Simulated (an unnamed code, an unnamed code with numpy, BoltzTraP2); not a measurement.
# Strain and the band edges of MgCdTe2

What does a small strain do to the gap and valleys of MgCdTe2? The cell was relaxed beforehand at this level; its volume lies 2.3 % under that of the starting entry.

Calculated with the unnamed code; DFT PBEsol, scalar-relativistic, plane waves, PAW.

Most raw output is cut from this account.

## Step 1: The structure

Symmetry: P-4m2, No. 115, tetragonal system. The conventional cell has a = 4.580 Å, b = 4.580 Å, c = 6.436 Å, α = 90.00°, β = 90.00°, γ = 90.00°. Mg has 4 Te at 2.79 Å nearest. Cd has 4 Te at 2.81 Å nearest. Nearest to Te lie 2 Mg at 2.79 Å and 2 Cd at 2.81 Å. Farther neighbours and most contacts between anions are not listed.

## Step 2: Tighter thresholds

The runs that follow take small differences, which need a base closer to rest than an ordinary relaxation gives.

input.yaml

```yaml
crystal:
  lattice:
    - [4.580325093, 0.0, 0.0]
    - [0.0, 4.580325093, 0.0]
    - [0.0, 0.0, 6.4364246159]
  atoms:
    - { symbol: Mg, position: [0.5, 0.5, 0.5] }
    - { symbol: Cd, position: [0.0, 0.0, 0.0] }
    - { symbol: Te, position: [0.0, 0.5, 0.253479164] }
    - { symbol: Te, position: [0.5, 0.0, 0.746520836] }
kpoints:
  mp_grid: { grid: [6, 6, 4] }
hamiltonian:
  xc: pbesol
scf:
  occupations: { method: fixed }
output:
  forces: true
  stress: true
  eigenvalues: true
relax:
  adjacent_minimum: "off"
  f_tol: 0.001
  max_steps: 60
  cell: { stress_tol: 0.01 }
```

The run is started by

```
$ dft run input.yaml --threads 2 --pin off --max-ram 5120MiB --backend cpu --events-out ev --progress --plain --runs-dir out
```

It took 6.9 s on 2 threads of AMD EPYC 9R45, shared host; peak memory 0.52 GiB.

Little changed from the start: no atom moved by 0.005 Å and no cell edge by 0.1 %.

Numbers from this step:

```
free energy                         : -23901.5432 eV
pressure                            : -3.37e-5 GPa
energy per atom                     : -5975.3858 eV
volume per atom                     : 33.75 Å³
VBM k                               : 0, 0, 0
CBM k                               : 0, 0, 0
gap on the ground-state mesh        : 1.426 eV
direct gap on the ground-state mesh : 1.426 eV
```

## Step 3: Effective masses

The curvature is taken from levels at small steps around each extremum, in 13 directions and at two step lengths.

input.yaml

```yaml
crystal:
  lattice:
    - [4.5801901824, 0.0, 0.0]
    - [0.0, 4.5801901824, 0.0]
    - [0.0, 0.0, 6.4357520377]
  atoms:
    - { symbol: Mg, position: [0.5, 0.5, 0.5] }
    - { symbol: Cd, position: [0.0, 0.0, 0.0] }
    - { symbol: Te, position: [0.0, 0.5, 0.2535276038] }
    - { symbol: Te, position: [0.5, 0.0, 0.7464723962] }
kpoints:
  mp_grid: { grid: [6, 6, 4] }
hamiltonian:
  xc: pbesol
scf:
  occupations: { method: gaussian, width: 0.01 }
  n_extra_bands: 10
output:
  eigenvalues: true
  eigenstates:
    kpoints:
      - [0.0, 0.0, 0.0]
      - [0.005831679, 0.0, 0.0]
      - [0.0, 0.005831679, 0.0]
      - [0.0, 0.0, 0.008194254]
      - [0.00412362, 0.00412362, 0.0]
      - [0.00412362, -0.00412362, 0.0]
      - [0.00412362, 0.0, 0.005794213]
      - [0.00412362, 0.0, -0.005794213]
      [... 204 more points cut here ...]
checkpoint:
  read: start.run
  write: ck
  compress: false
  write_wavefunctions: false
  write_every: 100000
```

Run time: 13 s. Hardware: 2 threads; peak memory 0.84 GiB.

Numbers from this step:

```yaml
gap: 1.426 eV
least_direct_gap_at_the_extrema: 1.426 eV
```

Principal masses from central differences at 0.008 and 0.03 1/Å; none where several bands meet, where no mass tensor could be fitted or where the gap at the point is too small for a parabola. Band extrema:

```tsv
band	point	k1	k2	k3	valleys in the zone	degeneracy	E - E_VBM (eV)	direct gap there (eV)	m1 (m_e)	m2 (m_e)	m3 (m_e)	DOS mass of one valley (m_e)	conductivity mass (m_e)	non-parabolicity (1/eV)
conduction	Γ	0	0	0	1	1	1.426	1.426	0.115	0.115	0.128	0.119	0.119	0.73
conduction	R	0	-0.5	-0.5	2	1	1.998	2.497	0.152	0.221	0.436	0.245	0.224	-
valence	Γ	0	0	0	1	2	0	1.426	-	-	-	-	-	-
valence	R	0	-0.5	-0.5	2	2	-0.4993	2.497	-	-	-	-	-	-
```

The refined gap is 1.426 eV, within a few meV of the value on the ground-state mesh. Spin–orbit coupling is left out, and with these heavy atoms it can move the edges and change the masses.

## Step 4: Strained cell: uniform, +0.5 %

Uniform scaling of the cell gives the volume potentials and the stiffness against it.

The cell differs from the one that the last finished run ended in (a 4.580 → 4.603 Å, b 4.580 → 4.603 Å, c 6.436 → 6.468 Å).

input.yaml

```yaml
crystal:
  lattice:
    - [4.6030911333, 0.0, 0.0]
    - [0.0, 4.6030911333, 0.0]
    - [0.0, 0.0, 6.4679307979]
  atoms:
    - { symbol: Mg, position: [0.5, 0.5, 0.5] }
    - { symbol: Cd, position: [0.0, 0.0, 0.0] }
    - { symbol: Te, position: [0.0, 0.5, 0.2535276038] }
    - { symbol: Te, position: [0.5, 0.0, 0.7464723962] }
kpoints:
  mp_grid: { grid: [6, 6, 4] }
hamiltonian:
  xc: pbesol
scf:
  occupations: { method: gaussian, width: 0.01 }
  n_extra_bands: 8
output:
  forces: true
  stress: true
  eigenvalues: true
  eigenstates:
    kpoints: [[0.0, 0.0, 0.0], [0.0, 0.5, 0.5], [0.5, 0.0, 0.5], [0.0, 0.0, 0.0]]
  write_potential: true
  volumetric_format: npy
relax:
  adjacent_minimum: "off"
  f_tol: 0.002
  max_steps: 30
```

Elapsed: 7 s, on 2 threads; peak memory 0.52 GiB.

No atom moved by 0.005 Å in the relaxation.

From the run's Fermi level; bands 1 to 31 are filled. Levels at the listed points:

```tsv
k1	k2	k3	band 29 (eV)	band 30 (eV)	band 31 (eV)	band 32 (eV)	band 33 (eV)	band 34 (eV)
0	0	0	-0.7182	-0.6881	-0.6881	0.688	1.996	2.407
0	0.5	0.5	-1.342	-1.177	-1.176	1.288	2.205	4.41
0.5	0	0.5	-1.342	-1.177	-1.176	1.288	2.205	4.41
0	0	0	-0.7182	-0.6881	-0.6881	0.688	1.996	2.407
```

The pressure is -0.56 GPa.

## Step 5: Strained cell: uniform, -0.5 %

The same strain reversed: the difference of the two runs gives the linear term.

The cell differs from the one that the last finished run ended in (a 4.603 → 4.557 Å, b 4.603 → 4.557 Å, c 6.468 → 6.404 Å).

Changes to input.yaml since step 4:

```diff
@@ -2,5 +2,5 @@
   lattice:
-    - [4.6030911333, 0.0, 0.0]
-    - [0.0, 4.6030911333, 0.0]
-    - [0.0, 0.0, 6.4679307979]
+    - [4.5572892315, 0.0, 0.0]
+    - [0.0, 4.5572892315, 0.0]
+    - [0.0, 0.0, 6.4035732775]
   atoms:
```

Wall time 6.8 s (2 threads); peak memory 0.52 GiB.

No atom moved by 0.005 Å in the relaxation.

From the run's Fermi level; bands 1 to 31 are filled. Levels at the listed points:

```tsv
k1	k2	k3	band 29 (eV)	band 30 (eV)	band 31 (eV)	band 32 (eV)	band 33 (eV)	band 34 (eV)
0	0	0	-0.7781	-0.7382	-0.7382	0.7381	1.903	2.364
0	0.5	0.5	-1.426	-1.252	-1.249	1.282	2.213	4.35
0.5	0	0.5	-1.426	-1.252	-1.249	1.282	2.213	4.35
0	0	0	-0.7781	-0.7382	-0.7382	0.7381	1.903	2.364
```

The pressure is 0.60 GPa.

## Step 6: Strained cell: along x, +0.5 %

A stretch along x gives the potentials and stresses for that axis.

The cell differs from the one that the last finished run ended in (a 4.557 → 4.603 Å, b 4.557 → 4.580 Å, c 6.404 → 6.436 Å).

Changes to input.yaml since step 5:

```diff
@@ -2,5 +2,5 @@
   lattice:
-    - [4.5572892315, 0.0, 0.0]
-    - [0.0, 4.5572892315, 0.0]
-    - [0.0, 0.0, 6.4035732775]
+    - [4.6030911333, 0.0, 0.0]
+    - [0.0, 4.5801901824, 0.0]
+    - [0.0, 0.0, 6.4357520377]
   atoms:
```

Run time: 11 s. Hardware: 2 threads; peak memory 0.57 GiB; 21 s of CPU time.

No atom moved by 0.005 Å in the relaxation.

From the run's Fermi level; bands 1 to 31 are filled. Levels at the listed points:

```tsv
k1	k2	k3	band 29 (eV)	band 30 (eV)	band 31 (eV)	band 32 (eV)	band 33 (eV)	band 34 (eV)
0	0	0	-0.7386	-0.726	-0.6984	0.6984	1.954	2.379
0	0.5	0.5	-1.371	-1.226	-1.2	1.264	2.188	4.36
0.5	0	0.5	-1.369	-1.198	-1.196	1.297	2.215	4.394
0	0	0	-0.7386	-0.726	-0.6984	0.6984	1.954	2.379
```

## Step 7: Strained cell: along x, -0.5 %

The cell differs from the one that the last finished run ended in (a 4.603 → 4.557 Å).

Changes to input.yaml since step 6:

```diff
@@ -2,3 +2,3 @@
   lattice:
-    - [4.6030911333, 0.0, 0.0]
+    - [4.5572892315, 0.0, 0.0]
     - [0.0, 4.5801901824, 0.0]
```

Elapsed: 11 s, on 2 threads; peak memory 0.58 GiB.

Hardly anything moved in the relaxation; the energy changed by under 0.2 meV an atom.

From the run's Fermi level; bands 1 to 31 are filled. Levels at the listed points:

```tsv
k1	k2	k3	band 29 (eV)	band 30 (eV)	band 31 (eV)	band 32 (eV)	band 33 (eV)	band 34 (eV)
0	0	0	-0.7712	-0.7417	-0.7131	0.7131	1.929	2.384
0	0.5	0.5	-1.411	-1.242	-1.212	1.292	2.216	4.387
0.5	0	0.5	-1.411	-1.244	-1.242	1.259	2.188	4.353
0	0	0	-0.7712	-0.7417	-0.7131	0.7131	1.929	2.384
```

## Step 8: Strained cell: along z, +0.5 %

A stretch along z gives the potentials and stresses for that axis.

The cell differs from the one that the last finished run ended in (a 4.557 → 4.580 Å, c 6.436 → 6.468 Å).

Changes to input.yaml since step 7:

```diff
@@ -2,5 +2,5 @@
   lattice:
-    - [4.5572892315, 0.0, 0.0]
+    - [4.5801901824, 0.0, 0.0]
     - [0.0, 4.5801901824, 0.0]
-    - [0.0, 0.0, 6.4357520377]
+    - [0.0, 0.0, 6.4679307979]
   atoms:
```

The job ended after 5.7 s (2 threads; peak memory 0.52 GiB; 11 s of CPU time).

From the run's Fermi level; bands 1 to 31 are filled. Levels at the listed points:

```tsv
k1	k2	k3	band 29 (eV)	band 30 (eV)	band 31 (eV)	band 32 (eV)	band 33 (eV)	band 34 (eV)
0	0	0	-0.7502	-0.7028	-0.7028	0.7028	1.972	2.413
0	0.5	0.5	-1.382	-1.22	-1.191	1.283	2.205	4.404
0.5	0	0.5	-1.382	-1.22	-1.191	1.283	2.205	4.404
0	0	0	-0.7502	-0.7028	-0.7028	0.7028	1.972	2.413
```

## Step 9: Strained cell: along z, -0.5 %

The opposite sign, so that central differences cancel the even orders.

The cell differs from the one that the last finished run ended in (c 6.468 → 6.404 Å).

Changes to input.yaml since step 8:

```diff
@@ -4,3 +4,3 @@
     - [0.0, 4.5801901824, 0.0]
-    - [0.0, 0.0, 6.4679307979]
+    - [0.0, 0.0, 6.4035732775]
   atoms:
```

The job ended after 5.6 s (2 threads; peak memory 0.53 GiB).

From the run's Fermi level; bands 1 to 31 are filled. Levels at the listed points:

```tsv
k1	k2	k3	band 29 (eV)	band 30 (eV)	band 31 (eV)	band 32 (eV)	band 33 (eV)	band 34 (eV)
0	0	0	-0.7453	-0.723	-0.723	0.723	1.928	2.36
0	0.5	0.5	-1.385	-1.233	-1.208	1.286	2.212	4.357
0.5	0	0.5	-1.385	-1.233	-1.208	1.286	2.212	4.357
0	0	0	-0.7453	-0.723	-0.723	0.723	1.928	2.36
```

## Step 10: Deformation potentials

Levels of different cells share no zero. Differences between bands need none; single edges are taken against the potential at the nuclei and a deep semicore band.

This step: DFT PBEsol, scalar-relativistic, plane waves, PAW (unnamed code with numpy post-processing).

This step gave:

* modulus for uniform scaling (Voigt): 38.6 GPa
* conduction volume potential: -5.047 eV, from the deepest semicore band
* valence volume potential: -1.707 eV, from the deepest semicore band
* longitudinal constants: 59.7, 59.7, 47.8 GPa, along x, y and z of the run's Cartesian frame, ions relaxed
* bulk modulus: 38.5 GPa
* volume deformation potential of the gap: -3.34 eV, dE_gap/dlnV
* pressure coefficient of the gap: 86.7 meV/GPa

Central differences at +-0.005; hydro per unit volume strain; mean over a degenerate set; potential at the nuclei: smooth potential under a Gaussian of 0.2 Å, mean over atoms; neither reference gives absolute potentials; axial rows are left out, since a level close to the edge can cross it under strain. Deformation, by row:

```tsv
strain	band	point	kx (Å⁻¹)	ky (Å⁻¹)	kz (Å⁻¹)	dE/d(strain), from the electrostatic potential at the nuclei (eV)	the same from the deepest semicore band (eV)	lowest branch less the mean (eV)	highest branch less the mean (eV)
hydro	conduction	Γ	0	0	0	-4.18	-5.047	-	-
hydro	conduction	R	0	-0.686	-0.488	-2.295	-3.162	-	-
hydro	valence	Γ	0	0	0	-0.84	-1.707	0	0
```

One per cent more volume, by uniform scaling, moves the gap of 1.43 eV by -33 meV.

## Step 11: Summary of results

| Quantity | Value |
| --- | --- |
| modulus for uniform scaling (Voigt) | 38.6 GPa |
| conduction volume potential | -5.047 eV, from the deepest semicore band |
| valence volume potential | -1.707 eV, from the deepest semicore band |
| longitudinal constants | 59.7, 59.7, 47.8 GPa, along x, y and z of the run's Cartesian frame, ions relaxed |
| bulk modulus | 38.5 GPa |
| volume deformation potential of the gap | -3.34 eV, dE_gap/dlnV |
| pressure coefficient of the gap | 86.7 meV/GPa |

In words: The gap changes by -3.34 eV per unit of uniform volume strain, and by 87 meV per GPa of hydrostatic pressure. Uniform shrinking of the cell opens the gap. Differences between bands need no reference. Shifts of a single edge depend on the reference, and neither one used here is absolute. Spin–orbit coupling is left out, which can shift and split bands of the heavier elements.

[Launcher and loader lines and one remark on files are left out of these logs.]

[Logs are printed without paths, hosts, clocks, repeated set-up lines and the standing remarks that a program may print on its own settings, such as how far it seeks lower states.]

[Hosts, paths, dates, database ids (printed as entryN), source tags and the programs' standing remarks are cut or masked in the printed files.]
